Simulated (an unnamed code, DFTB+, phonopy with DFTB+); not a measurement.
**CaZn (Pm-3m): a ladder of cost for phonons**

Wanted: phonons of CaZn (Pm-3m) from tight binding beside DFT, with their cost.

Calculated with the unnamed code; DFT LDA, scalar-relativistic, plane waves, PAW (first level).

### 1. The starting structure

The structure is cubic, space group Pm-3m (No. 221). The conventional cell has a = 3.649 Å, b = 3.649 Å, c = 3.649 Å, α = 90.00°, β = 90.00°, γ = 90.00°. Ca has 8 Zn at 3.16 Å nearest. Nearest to Zn lie 8 Ca at 3.16 Å. Farther neighbours are not listed.

Structure file:

```cif
data_structure
_symmetry_space_group_name_H-M 'P 1'
_symmetry_Int_Tables_number 1
_cell_length_a 3.6487
_cell_length_b 3.6487
_cell_length_c 3.6487
_cell_angle_alpha 90.000
_cell_angle_beta 90.000
_cell_angle_gamma 90.000
_cell_volume 48.57
loop_
_atom_site_label
_atom_site_type_symbol
_atom_site_fract_x
_atom_site_fract_y
_atom_site_fract_z
_atom_site_occupancy
Ca1 Ca 0.00000 0.00000 0.00000 1
Zn2 Zn 0.50000 0.50000 0.50000 1
```

### 2. A probe with smearing

A cheap run with smearing and empty bands tells whether the crystal has a gap, which sets the smearing width and the k meshes later on.

input.yaml reads:

```yaml
crystal:
  lattice:
    - [3.64868372, 0.0, 0.0]
    - [0.0, 3.64868372, 0.0]
    - [0.0, 0.0, 3.64868372]
  atoms:
    - { symbol: Ca, position: [0.0, 0.0, 0.0] }
    - { symbol: Zn, position: [0.5, 0.5, 0.5] }
kpoints:
  mp_grid: { grid: [6, 6, 6] }
hamiltonian:
  xc: lda
scf:
  occupations: { method: gaussian, width: 0.1 }
output:
  forces: true
  stress: true
  eigenvalues: true
```

On the command line:

```
$ dft run input.yaml --threads 2 --pin off --max-ram 5120MiB --backend cpu --events-out ev --progress --plain --runs-dir out
```

Numbers of over 12 decimals in the logs are rounded to 6 here.

What it wrote:

```text
Engine: dft, x86_64-unknown-linux-gnu
Pseudopotentials: kind: paw
Pseudopotential: Ca, paw, valence charge 10, recommended cutoff 420 eV (normal), Ca.paw
Pseudopotential: Zn, paw, valence charge 12, recommended cutoff 420 eV (normal), Zn.paw
Functional definition: SPW92
  exchange = slater_x
  correlation = pw_c
Crystal: 2 atoms, lattice volume = 48.575 Å³
Basis set: ecut = 420 eV, 949 PW (Γ)
Bands: 15, of which v1, the nominal top of the filled ones, is band 11 counted from 1 (10 counted from 0)
Symmetry: 48 space group operations
Space group: Pm-3m (ITA 221), of the structure as read, at distance tolerance 3.6e-5 Å
k-points: 20 of 216
Non-local potential: Ca, projectors of the file, l = 0: 3, l = 1: 2, l = 2: 2
Non-local potential: Zn, projectors of the file, l = 0: 2, l = 1: 2, l = 2: 3, l = 3: 1
PAW form: soft (Blöchl's): semilocal exchange-correlation on the pseudo side does not see the compensation charge
[...]
E_ewald      = -1745.876931
  E_core_change = 1.840307  (= ΣΔE_core)
  E_smearing   = -0.009938  (= −TS)
  E_closure    = 0.000000  (closes the sum)
  Σ components = -5019.287170   (vs F -5019.287170, Δ=0.00e0)
--- Forces (eV/Å), atoms counted from 1 ---
  atom   1  Ca    -0.00000000     0.00000000    -0.00000000
  atom   2  Zn     0.00000000    -0.00000000     0.00000000
  max |Σ_I F_I| component: 2.85e-29 eV/Å
--- Stress (GPa, compression-positive) ---
       -2.959976       0.000000       0.000000
       -0.000000      -2.959976       0.000000
        0.000000       0.000000      -2.959976
  P = ⅓ Tr σ = -2.9600 GPa (-29.600 kbar)
--- Band table (eV; the first three rows and the last of 20) ---
  k-point 0: bands = [... 7 lower, 0.3993, 0.3993, 0.8511, 8.7934, 8.7934, 11.8681, 11.8681, 11.8681]
  k-point 1: bands = [... 7 lower, 0.3899, 0.4023, 1.1943, 8.1332, 8.9013, 10.7844, 10.7844, 11.3393]
  k-point 2: bands = [... 7 lower, 0.3713, 0.4082, 2.1725, 6.1871, 9.1445, 10.0330, 10.0330, 11.9905]
  k-point 19: bands = [... 7 lower, 0.4988, 0.4988, 6.6650, 6.6650, 6.6650, 6.7362, 12.0417, 12.0417]
[key lines of the parts left out:]
SCF converged after 6 iterations
Free energy (F): -5019.287170 eV
Fermi energy:    7.314219 eV
```

The job ended after 0.49 s (2 threads of Intel Xeon Platinum 8488C (Sapphire Rapids), shared host; peak memory 0.35 GiB; 0.82 s of CPU time).

Numbers from this step:

```
pressure          : -2.960 GPa
volume per atom   : 24.29 Å³
gap on the k-mesh : 0 eV
```

No gap opens on this mesh, so smearing is kept; the start stands at -3.0 GPa.

### 3. Relaxing the cell and atoms

Harmonic phonons need atoms free of forces, and the cell at zero pressure is wanted, so the reference level first brings cell and atoms to rest.

input.yaml, the sections that differ from step 2:

```yaml
kpoints:
  mp_grid: { grid: [10, 10, 10] }
output:
  forces: true
  stress: true
  eigenvalues: true
  write_density: true
  write_potential: true
  elf: true
  volumetric_format: npy
relax:
  adjacent_minimum: "off"
  f_tol: 0.005
  max_steps: 80
  cell: { stress_tol: 0.05 }
# crystal, hamiltonian, scf: as in step 2
```

What it wrote:

```text
[...]
Crystal: 2 atoms, lattice volume = 48.575 Å³
Basis set: ecut = 420 eV, 949 PW (Γ)
Bands: 15, of which v1, the nominal top of the filled ones, is band 11 counted from 1 (10 counted from 0)
Symmetry: 48 space group operations
[...]
k-points: 56 of 1000
[...]
SCF iter   1: F=—  HF=-5019.307094 eV  |F-HF|=—  |Δ(HF+E_count)|=         —  Δρ=4.86e-3  dr2=5.69e-3  ethr=1.77e-3  ⟨swp⟩=6.1  Hψ=4813  notcnv=0
[...]
SCF iter   6: F=-5019.305798 eV  HF=-5019.305798 eV  |F-HF|=2.08e-8  |Δ(HF+E_count)|=   5.57e-7  Δρ=1.18e-5  dr2=3.36e-8  ethr=4.55e-10  ⟨swp⟩=8.9  Hψ=6005  notcnv=0
SCF 1 converged in 6 iterations: F = -5019.305798 eV  dr2 = 3.36e-8
[...]
relax step   1: F+E_penalty+E_count = -5019.30579816 eV  Δ(F+E_penalty+E_count) = +0.000e0 eV  max|allowed force component| = 1.341e-29 eV/Å  Δτ_max = 0.0000 Å  P = -3.043 GPa  Ω = 48.575 Å³  (6 SCF iters, dr2 threshold 1.00e-7 eV, accepted)
[...]
relax step   2: F+E_penalty+E_count = -5019.34498914 eV  Δ(F+E_penalty+E_count) = -3.919e-2 eV  max|allowed force component| = 1.078e-29 eV/Å  Δτ_max = 0.0000 Å  P = -0.603 GPa  Ω = 45.289 Å³  energy of the carried Pulay correction = +2.291e-4 eV  (6 SCF iters, dr2 threshold 2.00e-7 eV, accepted)
[...]
relax step   4: F+E_penalty+E_count = -5019.34628300 eV  Δ(F+E_penalty+E_count) = -1.807e-5 eV  max|allowed force component| = 1.512e-29 eV/Å  Δτ_max = 0.0000 Å  P = -0.002 GPa  Ω = 44.637 Å³  energy of the carried Pulay correction = +2.765e-4 eV  (4 SCF iters, dr2 threshold 1.91e-8 eV, accepted)
[...]
relax step   5: F+E_penalty+E_count = -5019.34606584 eV  Δ(F+E_penalty+E_count) = +2.172e-4 eV  max|allowed force component| = 8.677e-30 eV/Å  Δτ_max = 0.0000 Å  P = -0.006 GPa  Ω = 44.637 Å³  stress off target by 6.45e-3 GPa  SCF on the basis re-selected at this cell (its energy is not comparable with the rows above)  (6 SCF iters)
basis re-selected at this cell: Δ(F+E_penalty+E_count) = +2.172e-4 eV, ΔP = -0.005 GPa vs the last step (what re-selecting the basis moved, of the pressure what is left beyond the Pulay correction that the steps carried, after the strain that the cell walked since its last selection, with what the two solves' SCF thresholds leave and, on support functions, any second-order correction that the steps lacked; it is no measure of the basis error at this ecutwfc). The dense FFT grid was sized anew with the basis: this SCF ran on 24×24×24 points, the steps before it on 25×25×25, so part of this shift can come from that change (see relax.cell in the input reference). [rest of the remark cut]
SCF converged after 6 iterations
Free energy (F): -5019.346066 eV
[...]
Internal energy: -5019.340302 eV  (E = F + TS)
E sigma→0 (E₀):  -5019.343184 eV
Entropy (-TS):   -0.005763 eV (-2.882 meV/atom)
Fermi energy:    8.153438 eV
[...]
--- Stress (GPa, compression-positive) ---
       -0.006453       0.000000      -0.000000
        0.000000      -0.006453       0.000000
       -0.000000       0.000000      -0.006453
  P = ⅓ Tr σ = -0.0065 GPa (-0.065 kbar)
--- Band table (eV; the first three rows and the last of 56) ---
  k-point 0: bands = [... 7 lower, 1.1771, 1.1771, 1.4334, 9.6458, 9.6458, 13.0630, 13.0630, 13.0630]
  k-point 1: bands = [... 7 lower, 1.1730, 1.1785, 1.5683, 9.4529, 9.6874, 12.2969, 12.2969, 12.7203]
  k-point 2: bands = [... 7 lower, 1.1624, 1.1822, 1.9685, 8.6939, 9.8023, 11.6346, 11.6346, 12.5330]
  k-point 55: bands = [... 7 lower, 1.2949, 1.2949, 7.3628, 7.3628, 7.3628, 7.8478, 13.3449, 13.3449]
--- Relaxed structure (4 steps of the walk, 4 accepted, 1 SCFs on fresh bases) ---
  F+E_penalty+E_count = -5019.34606584 eV   max|allowed force component| = 8.677e-30 eV/Å   (the final SCF, on the basis selected at the relaxed cell)
  cell:  # Å, volume = 44.6369 Å³
    - [3.547302, 0, 0]
    - [0, 3.547302, 0.0]
    - [0.0, 0, 3.547302]
  atoms:
    - { symbol: Ca, position: [0, 0, 0] }
    - { symbol: Zn, position: [0.500000, 0.500000, 0.500000] }
```

Run time: 5.2 s. Hardware: 2 threads; peak memory 0.42 GiB.

Relaxation path:

| step | energy less that of the first step (eV) | largest force component (eV/Å) | pressure (GPa) | volume (Å³) |
| --- | --- | --- | --- | --- |
| 1 | 0.0000 | 0.0000 | -3.04 | 48.57 |
| 2 | -0.0392 | 0.0000 | -0.60 | 45.29 |
| 3 | -0.0405 | 0.0000 | 0.09 | 44.54 |
| 4 | -0.0405 | 0.0000 | 0.00 | 44.64 |
| 5* | -0.0403 | 0.0000 | -0.01 | 44.64 |

Relaxation steps marked * repeat the geometry before them on a plane-wave basis chosen anew for their cell, so energy and pressure can jump there.

The run keeps the 48 symmetry operations that it works with, so distortions that break them were not tested.

| conventional cell, symmetrised | before | after | change |
| --- | --- | --- | --- |
| a (Å) | 3.649 | 3.547 | -2.8 % |
| b (Å) | 3.649 | 3.547 | -2.8 % |
| c (Å) | 3.649 | 3.547 | -2.8 % |
| volume (Å³/atom) | 24.29 | 22.32 | -8.1 % |

The relaxed structure:

```cif
data_structure
_symmetry_space_group_name_H-M 'P 1'
_symmetry_Int_Tables_number 1
_cell_length_a 3.5473
_cell_length_b 3.5473
_cell_length_c 3.5473
_cell_angle_alpha 90.000
_cell_angle_beta 90.000
_cell_angle_gamma 90.000
_cell_volume 44.64
loop_
_atom_site_label
_atom_site_type_symbol
_atom_site_fract_x
_atom_site_fract_y
_atom_site_fract_z
_atom_site_occupancy
Ca1 Ca 0.00000 0.00000 0.00000 1
Zn2 Zn 0.50000 0.50000 0.50000 1
```

Worked out from the results:

```yaml
pressure: -0.006453 GPa
volume_per_atom: 22.32 Å³
```

### 4. Relaxation

The search is taken up again from its last cell.

input.yaml, the sections that differ from step 3:

```yaml
crystal:
  lattice:
    - [3.5473020391, 0.0, 0.0]
    - [0.0, 3.5473020391, 0.0]
    - [0.0, 0.0, 3.5473020391]
  atoms:
    - { symbol: Ca, position: [0.0, 0.0, 0.0] }
    - { symbol: Zn, position: [0.5, 0.5, 0.5] }
output:
  forces: true
  stress: true
  eigenvalues: true
# kpoints, hamiltonian, scf, relax: as in step 3
```

What it wrote:

```text
[...]
Crystal: 2 atoms, lattice volume = 44.637 Å³
Basis set: ecut = 420 eV, 895 PW (Γ)
Bands: 15, of which v1, the nominal top of the filled ones, is band 11 counted from 1 (10 counted from 0)
Symmetry: 48 space group operations
[...]
k-points: 56 of 1000
[...]
SCF iter   1: F=—  HF=-5019.347624 eV  |F-HF|=—  |Δ(HF+E_count)|=         —  Δρ=5.12e-3  dr2=5.99e-3  ethr=1.77e-3  ⟨swp⟩=6.3  Hψ=4831  notcnv=0
[...]
SCF iter   6: F=-5019.346066 eV  HF=-5019.346066 eV  |F-HF|=5.40e-8  |Δ(HF+E_count)|=   6.61e-7  Δρ=1.93e-5  dr2=8.80e-8  ethr=4.55e-10  ⟨swp⟩=3.5  Hψ=3517  notcnv=0
SCF 1 converged in 6 iterations: F = -5019.346066 eV  dr2 = 8.80e-8
[...]
relax step   1: F+E_penalty+E_count = -5019.34606580 eV  Δ(F+E_penalty+E_count) = +0.000e0 eV  max|allowed force component| = 1.722e-28 eV/Å  Δτ_max = 0.0000 Å  P = -0.006 GPa  Ω = 44.637 Å³  (6 SCF iters, dr2 threshold 1.00e-7 eV, accepted)
[...]
SCF 2 converged in 6 iterations: F = -5019.346066 eV  dr2 = 4.11e-13
relax step   2: F+E_penalty+E_count = -5019.34606584 eV  Δ(F+E_penalty+E_count) = -4.285e-8 eV  max|allowed force component| = 2.314e-29 eV/Å  Δτ_max = 0.0000 Å  P = -0.006 GPa  Ω = 44.637 Å³  stress off target by 6.45e-3 GPa  SCF on the basis re-selected at this cell (its energy is not comparable with the rows above)  (6 SCF iters)
basis re-selected at this cell: Δ(F+E_penalty+E_count) = -4.285e-8 eV, ΔP = -0.000 GPa vs the last step (what re-selecting the basis moved, of the pressure what is left beyond the Pulay correction that the steps carried, after the strain that the cell walked since its last selection, with what the two solves' SCF thresholds leave and, on support functions, any second-order correction that the steps lacked; it is no m [...]
SCF converged after 6 iterations
Free energy (F): -5019.346066 eV
[...]
Internal energy: -5019.340302 eV  (E = F + TS)
E sigma→0 (E₀):  -5019.343184 eV
Entropy (-TS):   -0.005763 eV (-2.882 meV/atom)
Fermi energy:    8.153438 eV
[...]
--- Stress (GPa, compression-positive) ---
       -0.006453       0.000000       0.000000
       -0.000000      -0.006453       0.000000
        0.000000       0.000000      -0.006453
  P = ⅓ Tr σ = -0.0065 GPa (-0.065 kbar)
--- Band table (eV; the first three rows and the last of 56) ---
  k-point 0: bands = [... 7 lower, 1.1771, 1.1771, 1.4334, 9.6458, 9.6458, 13.0630, 13.0630, 13.0630]
  k-point 1: bands = [... 7 lower, 1.1730, 1.1785, 1.5683, 9.4529, 9.6874, 12.2969, 12.2969, 12.7203]
  k-point 2: bands = [... 7 lower, 1.1624, 1.1822, 1.9685, 8.6939, 9.8023, 11.6346, 11.6346, 12.5330]
  k-point 55: bands = [... 7 lower, 1.2949, 1.2949, 7.3628, 7.3628, 7.3628, 7.8478, 13.3449, 13.3449]
--- Relaxed structure (1 steps of the walk, 1 accepted, 1 SCFs on fresh bases) ---
[...]
cell:  # Å, volume = 44.6369 Å³
    - [3.5473020391, 0.0, 0.0]
    - [0.0, 3.5473020391, 0.0]
    - [0.0, 0.0, 3.5473020391]
  atoms:
    - { symbol: Ca, position: [0.0, 0.0, 0.0] }
    - { symbol: Zn, position: [0.500000, 0.500000, 0.500000] }
```

It took 1.8 s on 2 threads; peak memory 0.41 GiB; 3.3 s of CPU time.

Little changed from the start: no atom moved by 0.005 Å and no cell edge by 0.1 %.

### 5. Tight relaxation

Linear response wants forces and stress near zero, so the relaxation is tightened. Mesh or smearing change with it, which can move the cell a little.

input.yaml, the sections that differ from step 4:

```yaml
kpoints:
  mp_grid: { grid: [12, 12, 12] }
scf:
  occupations: { method: methfessel_paxton, width: 0.15 }
relax:
  adjacent_minimum: "off"
  f_tol: 0.001
  max_steps: 60
  cell: { stress_tol: 0.01 }
# crystal, hamiltonian, output: as in step 4
```

What it wrote:

```text
[...]
Crystal: 2 atoms, lattice volume = 44.637 Å³
Basis set: ecut = 420 eV, 895 PW (Γ)
Bands: 15, of which v1, the nominal top of the filled ones, is band 11 counted from 1 (10 counted from 0)
Symmetry: 48 space group operations
[...]
k-points: 84 of 1728
[...]
SCF iter   1: F=—  HF=-5019.337692 eV  |F-HF|=—  |Δ(HF+E_count)|=         —  Δρ=5.14e-3  dr2=6.07e-3  ethr=1.77e-3  ⟨swp⟩=6.1  Hψ=7203  notcnv=0
[...]
SCF iter   6: F=-5019.336217 eV  HF=-5019.336217 eV  |F-HF|=3.83e-8  |Δ(HF+E_count)|=   6.40e-7  S|Δr|=    0.00e0  Δρ=1.67e-5  dr2=6.59e-8  ethr=4.55e-10  ⟨swp⟩=5.4  Hψ=5980  notcnv=0
SCF 1 converged in 6 iterations: F = -5019.336217 eV  dr2 = 6.59e-8
[...]
relax step   1: F+E_penalty+E_count = -5019.33621727 eV  Δ(F+E_penalty+E_count) = +0.000e0 eV  max|allowed force component| = 9.006e-29 eV/Å  Δτ_max = 0.0000 Å  P = -0.157 GPa  Ω = 44.637 Å³  (6 SCF iters, dr2 threshold 1.00e-7 eV, accepted)
[...]
relax step   2: F+E_penalty+E_count = -5019.33631212 eV  Δ(F+E_penalty+E_count) = -9.485e-5 eV  max|allowed force component| = 1.091e-29 eV/Å  Δτ_max = 0.0000 Å  P = -0.011 GPa  Ω = 44.481 Å³  energy of the carried Pulay correction = +1.269e-5 eV  (4 SCF iters, dr2 threshold 6.19e-8 eV, accepted)
[...]
relax step   4: F+E_penalty+E_count = -5019.33630051 eV  Δ(F+E_penalty+E_count) = +1.290e-5 eV  max|allowed force component| = 7.889e-30 eV/Å  Δτ_max = 0.0000 Å  P = -0.000 GPa  Ω = 44.469 Å³  stress off target by 5.47e-5 GPa  SCF on the basis re-selected at this cell (its energy is not comparable with the rows above)  (5 SCF iters)
[...]
SCF converged after 5 iterations
Stability not checked: this state was not tested for a lower state beside it, because cold or Methfessel-Paxton smearing, or corrected tetrahedra, fill the levels in a way that the test cannot read (fill_not_monotonic; see scf.lower_state_search)
Free energy (F): -5019.336301 eV
[...]
Internal energy: -5019.335715 eV  (E = F + TS)
E sigma→0 (E₀):  -5019.336154 eV
Entropy (-TS):   -0.000586 eV (-0.293 meV/atom)
Fermi energy:    8.246440 eV
[...]
--- Stress (GPa, compression-positive) ---
       -0.000055       0.000000       0.000000
        0.000000      -0.000055      -0.000000
        0.000000      -0.000000      -0.000055
  P = ⅓ Tr σ = -0.0001 GPa (-0.001 kbar)
--- Band table (eV; the first three rows and the last of 84) ---
  k-point 0: bands = [... 7 lower, 1.2105, 1.2105, 1.4616, 9.6859, 9.6859, 13.1191, 13.1191, 13.1191]
  k-point 1: bands = [... 7 lower, 1.2076, 1.2115, 1.5557, 9.5580, 9.7151, 12.4721, 12.4721, 12.8558]
  k-point 2: bands = [... 7 lower, 1.1998, 1.2142, 1.8362, 9.0591, 9.7977, 11.8883, 11.8883, 12.5768]
  k-point 83: bands = [... 7 lower, 1.3292, 1.3292, 7.3953, 7.3953, 7.3953, 7.9002, 13.4067, 13.4067]
--- Relaxed structure (3 steps of the walk, 3 accepted, 1 SCFs on fresh bases) ---
[...]
cell:  # Å, volume = 44.4694 Å³
    - [3.542857, 0, 0.0]
    - [0, 3.542857, 0.0]
    - [0, 0.0, 3.542857]
  atoms:
    - { symbol: Ca, position: [0, 0, 0] }
    - { symbol: Zn, position: [0.5, 0.5, 0.5] }
```

Wall time 4.6 s (2 threads); peak memory 0.42 GiB; 8.7 s of CPU time.

Step by step:

| step | energy less that of the first step (eV) | largest force component (eV/Å) | pressure (GPa) | volume (Å³) |
| --- | --- | --- | --- | --- |
| 1 | 0.0000 | 0.0000 | -0.16 | 44.64 |
| 2 | -0.0001 | 0.0000 | -0.01 | 44.48 |
| 3 | -0.0001 | 0.0000 | 0.00 | 44.47 |
| 4* | -0.0001 | 0.0000 | 0.00 | 44.47 |

Relaxation steps marked * repeat the geometry before them on a plane-wave basis chosen anew for their cell, so energy and pressure can jump there.

Forces are held to the 48 operations that the run works with; a distortion that breaks them can't arise in this run.

| conventional cell, symmetrised | before | after | change |
| --- | --- | --- | --- |
| a (Å) | 3.547 | 3.543 | -0.1 % |
| b (Å) | 3.547 | 3.543 | -0.1 % |
| c (Å) | 3.547 | 3.543 | -0.1 % |
| volume (Å³/atom) | 22.32 | 22.23 | -0.4 % |

Final coordinates:

```xyz
2
Lattice="3.5429 0.0000 0.0000 0.0000 3.5429 0.0000 0.0000 0.0000 3.5429" Properties=species:S:1:pos:R:3 pbc="T T T"
Ca    0.0000    0.0000    0.0000
Zn    1.7714    1.7714    1.7714
```

Worked out from the results:

| Item | Value |
| --- | --- |
| pressure | -5.47e-5 GPa |
| volume per atom | 22.23 Å³ |

The pressure is down to 5.5e-5 GPa, small enough for phonons.

[end of part 1 of 3]

[Host names and launcher messages were left out of these logs when they were recorded.]

[Logs are printed without paths, hosts, clocks, repeated set-up lines and the standing remarks that a program may print on its own settings, such as how far it seeks lower states.]

[Hosts, paths, dates, database ids (printed as entryN), source tags and the programs' standing remarks are cut or masked in the printed files.]
